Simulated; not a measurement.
# Angle-resolved view of monolayer WCu2S4, part 2 of 2

Wanted: the bands by layer, the work function or ionisation potential, and valence spectra of monolayer WCu2S4. Spin–orbit coupling is left out of the bands unless a step names it.

DFT, PBEsol, plane-wave PAW, default files, scalar-relativistic.

So far, gap on the k-mesh (eV): step 3 (relaxation) 1.59.

### Step 4. Bands by layer (continued)

The intensity has structure finer than the step of the table below, so its rows give means over 1 eV, whole bins alone (the curve runs from -15.2 to 1.47 eV). Peaks (eV: height): S K-beta -3.7: 100.0, -0.4: 58.1; S K-beta, E along x -3.7: 105, -0.5: 51.6; S K-beta, E along y -3.7: 105, -0.5: 51.6; S K-beta, E along z -3.2: 104, -0.3: 72.5; S L2,3 -12.4: 95.9.

Shapes are the site's partial DOS without matrix elements, which overweights lines from ligand s bands. Table of intensity by emission energy less the core level's binding energy, zero at the valence-band maximum; means over each step; values in % of the unpolarised maximum:

```
emission energy less the core level's binding energy (eV)  S K-beta  S K-beta, E along x  S K-beta, E along y  S K-beta, E along z  S L2,3  W L-beta5  Cu L-alpha
                                                      -14     0.609                0.483                0.483                0.862    1.03       16.0       0.279
                                                      -13      1.52                 1.01                 1.01                 2.53    23.1       20.3       0.966
                                                      -12      1.17                0.838                0.838                 1.84    30.7       22.7        1.26
                                                      -11     0.754                0.728                0.728                0.806   0.260       23.0       0.427
                                                      -10     0.934                0.951                0.951                0.899  0.0817       24.2       0.451
                                                       -9      1.32                 1.38                 1.38                 1.21  0.0420       28.4       0.588
                                                       -8      2.12                 2.27                 2.27                 1.84  0.0277       36.9       0.853
                                                       -7      4.51                 5.12                 5.12                 3.30  0.0243       50.8        1.45
                                                       -6      18.2                 22.6                 22.6                 9.50   0.198       69.6        3.78
                                                       -5      51.0                 53.6                 53.6                 45.7    1.87       88.2        13.0
                                                       -4      90.2                 92.1                 92.1                 86.2    1.92       98.7        34.0
                                                       -3      88.3                 86.1                 86.1                 92.7    1.25       96.9        51.7
                                                       -2      50.5                 47.7                 47.7                 56.0    1.56       84.9        82.0
                                                       -1      42.1                 39.6                 39.6                 47.1   0.232       66.7        31.7
                                                        0      34.7                 30.0                 30.0                 44.2  0.0326       48.2        14.5
```

Broadened DOS, unweighted empty DOS against E, zero at the valence-band maximum; read off at these points:

E (eV), broadened DOS, unweighted empty DOS (states/eV/cell) and a bar:
```
    -0.93       0.00 
    -0.73       0.00 
    -0.53       0.00 
    -0.43       0.00 
    -0.23       0.00 
    -0.03       0.00 
     0.17       0.00 
     0.27       0.00 
     0.47       0.00 
     0.67       0.00 
     0.87       0.00 
     1.07       0.03 
     1.17       0.09 
     1.37       0.58 ##
     1.57       2.24 ########
     1.77       5.05 ###################
     1.97       6.73 #########################
     2.07       6.66 #########################
     2.27       6.30 ########################
     2.47       7.43 ############################
     2.57       7.99 ##############################
     2.67       7.96 ##############################
     2.77       7.21 ###########################
     2.97       4.44 #################
     3.17       1.97 #######
     3.37       0.69 ###
     3.57       0.38 #
     3.67       0.43 ##
     3.87       0.65 ##
     4.07       0.70 ###
     4.27       0.74 ###
     4.47       1.31 #####
     4.57       1.74 #######
     4.77       2.19 ########
     4.97       2.03 ########
     5.17       2.22 ########
     5.27       2.60 ##########
     5.47       3.56 #############
     5.67       4.23 ################
```

Recipe: projected DOS times atomic cross section and asymmetry factor (linear light, 10° from the polarisation), occupied states only, Fermi edge at 77 K, a Lorentzian width of 0.1 eV growing by 0 eV per eV of binding energy, and a resolution of 0.1 eV. Each atom is damped by exp[−depth/(λ cos θ)], θ = 30° from the normal, λ from the universal curve. Curves are cut 10 eV under the photon energy, above any shell that the free atom's threshold puts out of reach, or at the lower edge of the window: 11.2 eV at 21.2 eV, 15.3 eV at 40.8 eV, 15.3 eV at 250 eV, 15.3 eV at 1486.7 eV and 15.3 eV at 8047.8 eV. A star in tables and legends marks shells that hold the states left over by the projection (1.1 % of the filled ones), a stand-in for orbitals that the files don't project on. Matrix elements of the solid and inelastic losses aren't modelled, nor non-dipole terms, which matter above 3 keV.

How the area divides among the shells (%):

```csv
shell,21.2 eV,40.8 eV,250 eV,1486.7 eV,8047.8 eV
S 3s,0.0,10.6,7.4,26.7,51.3
S 3p,54.8,6.4,14.3,12.2,3.4
W 6s,0.0,0.0,0.1,0.6,3.6
W 5d,32.3,34.7,0.2,20.8,32.3
Cu 4s,0.1,0.3,0.2,1.3,4.3
Cu 3d,12.5,47.9,77.7,38.2,4.5
```

Regions along c: top from 10.6 to 14.1 Å, middle from 8.2 to 9.4 Å.

States with weight above 0.08 nearest the zero at M of the zone, within the window kept, -6.2 to 6.5 eV (levels that the program groups as degenerate share a row):

```
E (eV)  weight, total  weight, top  weight, middle
 -2.28           2.00         0.01            1.75
 -2.25           1.00         0.02            0.77
 -2.16           1.00         0.00            0.85
 -2.13           2.00         0.08            1.34
 -1.77           1.00         0.02            0.72
 -0.23           2.00         0.21            0.82
  0.00           1.00         0.04            0.47
  2.04           1.00         0.11            0.33
  2.25           1.00         0.06            0.44
  2.67           1.00         0.12            0.48
```

States with weight above 0.08 nearest the zero at Γ of the zone, within the window kept, -6.2 to 6.5 eV (levels that the program groups as degenerate share a row):

| E (eV) | weight, total | weight, top | weight, middle |
| --- | --- | --- | --- |
| -2.14 | 1.00 | 0.00 | 0.92 |
| -2.10 | 1.00 | 0.01 | 0.73 |
| -1.99 | 2.00 | 0.19 | 1.01 |
| -1.68 | 1.00 | 0.06 | 0.64 |
| -1.52 | 1.00 | 0.04 | 0.60 |
| -0.73 | 2.00 | 0.06 | 1.18 |
| -0.68 | 1.00 | 0.06 | 0.62 |
| 1.59 | 1.00 | 0.05 | 0.47 |
| 1.95 | 1.00 | 0.04 | 0.71 |
| 2.19 | 1.00 | 0.15 | 0.33 |

States with weight above 0.08 nearest the zero at X of the zone, within the window kept, -6.2 to 6.5 eV (levels that the program groups as degenerate share a row):

```
E (eV)  weight, total  weight, top  weight, middle
 -2.12           1.00         0.02            0.76
 -1.99           1.00         0.01            0.80
 -1.90           1.00         0.01            0.83
 -1.87           1.00         0.02            0.70
 -1.56           1.00         0.03            0.69
 -1.05           1.00         0.06            0.65
 -0.57           1.00         0.08            0.44
 -0.21           1.00         0.11            0.41
  1.77           1.00         0.07            0.56
  2.06           1.00         0.07            0.47
```

The largest force component on a free atom is 0.024 eV/Å, so the atoms are at rest for these settings too.

### Step 5. A slab without images along the normal

Cutting the Coulomb interaction along the normal removes the images by another route.

Contents of input.yaml:

```yaml
crystal:
  lattice:
    - [5.41400866, 0.0, 0.0]
    - [0.0, 5.41400866, 0.0]
    - [0.0, 0.0, 17.5795344979]
  atoms:
    - { symbol: S, position: [0.7604827289, 0.2395172711, 0.5724258432] }
    - { symbol: S, position: [0.2395172711, 0.7604827289, 0.5724258432] }
    - { symbol: W, position: [0.0, 0.0, 0.5] }
    - { symbol: Cu, position: [0.5, 0.0, 0.5] }
    - { symbol: Cu, position: [0.0, 0.5, 0.5] }
    - { symbol: S, position: [0.2395172711, 0.2395172711, 0.4275741568] }
    - { symbol: S, position: [0.7604827289, 0.7604827289, 0.4275741568] }
  periodic: [true, true, false]
kpoints:
  mp_grid: { grid: [6, 6, 1] }
scf:
  occupations: { method: fermi_dirac, width: 0.02 }
  n_extra_bands: 11
hamiltonian:
  xc: pbesol
  pseudopotentials: { kind: paw }
output:
  forces: true
  write_potential: true
  volumetric_format: []
  dos:
    projected: true
    de: 0.05
    e_range: [-30, 12]
    method: { smearing: { sigma: 0.12, scheme: gaussian } }
```

Command:

```
> dft run input.yaml --threads 4 --pin off --max-ram 12288MiB --backend cpu --events-out ev --progress --plain --runs-dir out
```

Wall time 10 s (4 threads of Intel Xeon Platinum 8488C (Sapphire Rapids), shared host); peak memory 1.5 GiB.

This step gave:

```yaml
fermi_energy: -4.937 eV
```

The DOS has structure finer than the step of the table below, so its rows give means over 0.5 eV, whole bins alone (the curve runs from -15.2 to 6.17 eV). Peaks (eV: height): total -12.33: 17.4, -3.83: 14.2, -2.13: 19.5, 2.67: 12.0; Cu 3d -3.83: 5.27, -3.13: 4.59, -2.13: 15.4, -0.33: 3.06; S 3p -3.83: 7.07, -3.13: 5.73, -2.53: 5.24, -0.33: 5.74; S 3s -13.13: 2.82, -12.33: 14.9; W 5d -4.23: 2.21, -2.03: 1.53, 1.97: 5.58, 2.67: 4.91.

* holds the states left over by the projection beside any projected weight of its own, shared among the starred shells. Table of DOS by E, zero at the valence-band maximum; means over each step; 7 of 9 lines; values in states/eV/cell:

```csv
E (eV),total,Cu 3d,S 3p,S 3s,W 5d,Cu 4s,Cu 4p*
-14.0,2.8e-4,0,0,1.7e-4,0,5.4e-5,0
-13.5,1.35,0.00726,0.0344,0.860,0.00518,0.223,3.6e-4
-13.0,2.70,0.0279,0.0712,1.87,0.0186,0.283,0.00181
-12.5,10.3,0.260,0.0899,8.65,0.769,0.368,0.00435
-12.0,1.66,0.0460,0.0138,1.44,0.127,0.0150,7.8e-4
-11.5,0,0,0,0,0,0,0
-11.0,0,0,0,0,0,0,0
-10.5,0,0,0,0,0,0,0
-10.0,0,0,0,0,0,0,0
-9.5,0,0,0,0,0,0,0
-9.0,0,0,0,0,0,0,0
-8.5,0,0,0,0,0,0,0
-8.0,0,0,0,0,0,0,0
-7.5,0,0,0,0,0,0,0
-7.0,0,0,0,0,0,0,0
-6.5,0.0323,0.00162,0.0141,4.3e-5,0.00980,0.00624,3.1e-4
-6.0,1.40,0.0875,0.620,0.0119,0.409,0.247,0.0152
-5.5,2.32,0.194,1.08,0.0549,0.600,0.342,0.0279
-5.0,4.81,0.800,2.42,0.260,0.681,0.444,0.0463
-4.5,6.74,1.48,3.35,0.278,1.16,0.132,0.0585
-4.0,10.9,3.50,5.26,0.226,1.68,0.0472,0.0934
-3.5,8.79,2.83,4.88,0.185,0.650,0.0361,0.0857
-3.0,9.45,3.76,4.61,0.126,0.762,0.0303,0.0827
-2.5,11.2,6.35,3.69,0.136,0.741,0.0727,0.0864
-2.0,14.9,11.4,1.90,0.198,1.22,0.0615,0.114
-1.5,5.18,3.25,1.13,0.134,0.541,0.0334,0.0437
-1.0,3.37,1.59,1.49,0.00904,0.180,0.0144,0.0562
-0.5,6.74,2.51,3.88,0.00702,0.180,0.0315,0.0904
0.0,2.12,0.678,1.38,0.00174,0.0185,0.00898,0.0232
0.5,0.00111,4.1e-4,6.7e-4,0,0,0,1.7e-5
1.0,3.7e-5,0,1.1e-5,0,2.1e-5,0,0
1.5,0.968,0.0812,0.325,0.00772,0.490,0.0223,0.0273
2.0,7.21,0.566,2.83,0.0336,3.39,0.115,0.183
2.5,8.08,0.258,3.30,0.206,3.23,0.0276,0.689
3.0,3.69,0.109,1.56,0.0723,1.50,0.0582,0.249
3.5,0.212,0.00200,0.0491,0.0320,0.0188,0.0809,0.0121
4.0,0.798,0.00328,0.158,0.128,0.0103,0.372,0.0517
4.5,1.50,0.00572,0.273,0.165,0.0386,0.660,0.205
5.0,1.85,0.0111,0.274,0.146,0.0754,0.651,0.439
5.5,3.69,0.00965,0.293,0.101,0.0543,0.441,1.75
```

This run's widths, added to any smearing of the DOS itself: Gaussian 0.15 eV, Lorentzian 0.2 eV. The intensity by binding energy, zero at the valence-band maximum; values in % of the maximum within 13 eV:

| binding energy (eV) | 21.2 eV | 60 eV | 150 eV | 1486.7 eV | 5950 eV |
| --- | --- | --- | --- | --- | --- |
| -1 | 1.33 | 0.866 | 0.828 | 0.720 | 0.227 |
| 0 | 16.5 | 8.68 | 8.57 | 6.76 | 1.48 |
| 1 | 27.6 | 19.2 | 18.6 | 15.5 | 4.37 |
| 2 | 76.3 | 90.4 | 89.3 | 72.4 | 21.3 |
| 3 | 79.2 | 45.8 | 41.9 | 39.5 | 14.2 |
| 4 | 97.6 | 44.8 | 35.6 | 44.3 | 22.5 |
| 5 | 48.9 | 18.8 | 13.5 | 22.0 | 14.8 |
| 6 | 18.9 | 5.77 | 2.91 | 7.78 | 6.20 |
| 7 | 1.41 | 0.647 | 0.485 | 0.732 | 0.462 |
| 8 | 0.659 | 0.366 | 0.287 | 0.435 | 0.283 |
| 9 | 0.404 | 0.280 | 0.215 | 0.389 | 0.290 |
| 10 | 0.278 | 0.289 | 0.204 | 0.510 | 0.442 |
| 11 | 0.204 | 0.518 | 0.321 | 1.17 | 1.12 |
| 12 | - | 6.94 | 3.85 | 17.8 | 17.8 |
| 13 | - | 8.35 | 5.01 | 23.5 | 25.4 |
| 14 | - | 0.614 | 0.374 | 1.60 | 1.67 |
| 15 | - | 0.203 | 0.130 | 0.464 | 0.456 |

From the valence-band maximum. The planar mean, electrostatic potential by z:

```
z (Å)  planar mean, electrostatic potential (eV)
    0                                       5.73
    1                                       5.73
    2                                       5.73
    3                                       5.73
    4                                       5.73
    5                                       5.72
    6                                       5.48
    7                                      0.194
    8                                      -4.95
    9                                      -9.97
   10                                      -3.32
   11                                       4.10
   12                                       5.67
   13                                       5.73
   14                                       5.73
   15                                       5.73
   16                                       5.73
   17                                       5.73
   18                                       5.73
   19                                       5.73
   20                                       5.73
   21                                       5.73
   22                                       5.73
   23                                       5.73
   24                                       5.73
   25                                       5.73
   26                                       5.73
   27                                       5.73
   28                                       5.73
```

Spectra as before, but with a recipe of its own (widths, and in some runs the light), which changes peak heights and what is resolved: Gaussian 0.15 eV, Lorentzian 0.2 eV plus 0 times the binding energy, linear light, analyser at 10°, emission 30° from the normal, Fermi edge at 20 K; some photon energies differ too.

The two runs compared:

```
              quantity  this run  base run  difference
gap on the k-mesh (eV)    1.5859    1.5859     -3.4e-5
```

The ionisation potential, upper vacuum level less the lowest empty level (Kohn–Sham affinity) and gap on the k-mesh move by 0.00 eV at most against the base run, and the converged energy is the same to the last digits.

### Step 6. Maps in the surface zone

Analysers record intensity over the zone at fixed energy, so the same weights are taken on a square grid of wave vectors.

Changes to input.yaml since step 5:

```diff
@@ -13,3 +13,2 @@
     - { symbol: S, position: [0.7604827289, 0.7604827289, 0.4275741568] }
-  periodic: [true, true, false]
 kpoints:
@@ -26,6 +25,18 @@
   volumetric_format: []
-  dos:
-    projected: true
-    de: 0.05
-    e_range: [-30, 12]
-    method: { smearing: { sigma: 0.12, scheme: gaussian } }
+  eigenstates:
+    kpoints:
+      - [0.3796003, 0.3796003, 0.0]
+      - [0.4571503, 0.3796003, 0.0]
+      - [-0.4652998, 0.3796003, 0.0]
+      - [-0.3877498, 0.3796003, 0.0]
+      - [-0.3101998, 0.3796003, 0.0]
+      - [-0.2326499, 0.3796003, 0.0]
+      # [... 73 more points ...]
+      - [0.07755, -0.07755, 0.0]
+      - [0.0, 0.0, 0.0]
+    e_range: [-3.0, 1.5]
+    unfold:
+      supercell_matrix: [[1, 0, 0], [0, 1, 0], [0, 0, 1]]
+      layers:
+        axis: 3
+        edges: [0.200037, 0.399132, 0.465869, 0.534131, 0.600868, 0.799963]
```

Wall time 37 s (4 threads); peak memory 1.7 GiB; 2.4 min of CPU time.

Numbers from this step:

```
Fermi energy : -1.321 eV
```

A(k, E = -0.30 eV), top over kx and ky. Zero: valence-band maximum; centre [0, 0, 0]; axes [1, 0, 0], [0, 1, 0].

Ten even steps from '_' (0.049 eV⁻¹) to '@' (0.387 eV⁻¹):
```
@@%%@@@@%%++======++**##%%@@%%@@@@
%%%%%%@@@@##++====++++##@@%%%%%%@@
@@%%%%%%@@##++++====++##@@@@%%%%%%
@@@@%%@@%%##**++======**%%@@@@%%@@
%%@@@@%%%%##**++==----==**%%@@@@%%
++########**++----::::::==**######
==++++****++--::......::--==++++**
====++++++--::______..::--====++++
==========--..______..--==========
++++====--::..______::--++++++====
**++++==--::......::--++****++++==
######**==::::::----++**########++
%%@@@@%%**==----==++**##%%%%@@@@%%
@@%%@@@@%%**======++**##%%@@%%@@@@
%%%%%%@@@@##++====++++##@@%%%%%%@@
@@%%%%%%@@##++++====++##@@@@%%%%%%
@@@@%%@@%%##**++======++%%@@@@%%@@
```
Columns: kx (Å⁻¹) from -0.72 to 0.72; rows upwards: ky (Å⁻¹) from -0.72 to 0.72.

A(k, E = -0.80 eV), top over kx and ky. Zero: valence-band maximum; centre [0, 0, 0]; axes [1, 0, 0], [0, 1, 0].

Ten even steps from '_' (0.046 eV⁻¹) to '@' (0.265 eV⁻¹):
```
________..--**====----..__________
__________::==------==..__________
__________..==------==::__________
__________..------==++--..________
..________::====++##%%++::..______
--::....::--====++**@@@@++--::....
**====--====----==--++@@%%++====--
==------====--==++----**##==------
==------++++==++++++==++++------==
------==##**----++==--====------==
--====++%%@@++--==----====--====**
....::--++@@@@**++====--::....::--
______..::++%%##++====::________..
________..--++==------..__________
__________::==------==..__________
__________..==------==::__________
__________..----====**--..________
```
Columns: kx (Å⁻¹) from -0.72 to 0.72; rows upwards: ky (Å⁻¹) from -0.72 to 0.72.

Levels are drawn here with a half width of 0.2 eV, so heights of A(k,E) don't compare between steps with other widths.

In the map at -0.30 eV the intensity peaks 1.02 Å⁻¹ from the map's centre (the map runs past the first zone), and 93 % of the points pass 30 % of that peak; the grid step of 0.09 Å⁻¹ is coarse against sharp contours.

### Step 7. Results

```yaml
ionisation_potential: 5.73 eV
electron_affinity_kohn_sham: 4.14 eV
```

In words: The valence top of monolayer WCu2S4 lies 5.73 eV below the vacuum and the lowest empty level 4.14 eV. The gap on the path is indirect, from M to Γ. The scalar-relativistic gap is 0.18 eV wider than in the crystal as given, the usual direction, since the bands that disperse along the stacking narrow in few sheets; relaxation of the sheet may add to it. At 21.2 eV the valence spectrum has its highest listed peaks within 10.8 eV at 2.1 eV (mixed, W 5d leading), 2.6 eV (S 3p), 3.1 eV (S 3p), 3.8 eV (S 3p) and 4.2 eV (mixed, S 3p leading). At 1486.7 eV the valence spectrum has its highest listed peaks within 13 eV at 2.1 eV (Cu 3d), 3.1 eV (Cu 3d), 3.8 eV (mixed, Cu 3d leading), 4.2 eV (mixed, W 5d leading) and 12.4 eV (S 3s). The shell named is the one with most of the intensity, cross sections included, not always the one with most states there. In the main run, from 1486.7 eV towards hard X-rays the S 3s share grows by 25 points, as its cross section falls more slowly with photon energy than those of the shells it gains on. With Coulomb interaction cut along the normal, the ionisation potential stays within 0.02 eV. The structure comes from a computed Materials Project entry, not from a measurement. The in-plane lattice is the parent's, not this functional's own, and band edges are sensitive to such strain. Spin–orbit coupling is left out, which matters for the heavy atoms here. The affinity uses the Kohn–Sham gap, which is too small, so the true affinity is lower and the true ionisation potential usually higher.

[Logs are printed without paths, hosts, clocks, repeated set-up lines and the standing remarks that a program may print on its own settings, such as how far it seeks lower states.]

[Hosts, paths, dates, database ids (printed as entryN), source tags and the programs' standing remarks are cut or masked in the printed files.]

[Maps of the electrostatic potential energy from the program leave out the sawtooth potential of an applied field or a dipole correction, so their vacuum need not be flat; work functions include it.]
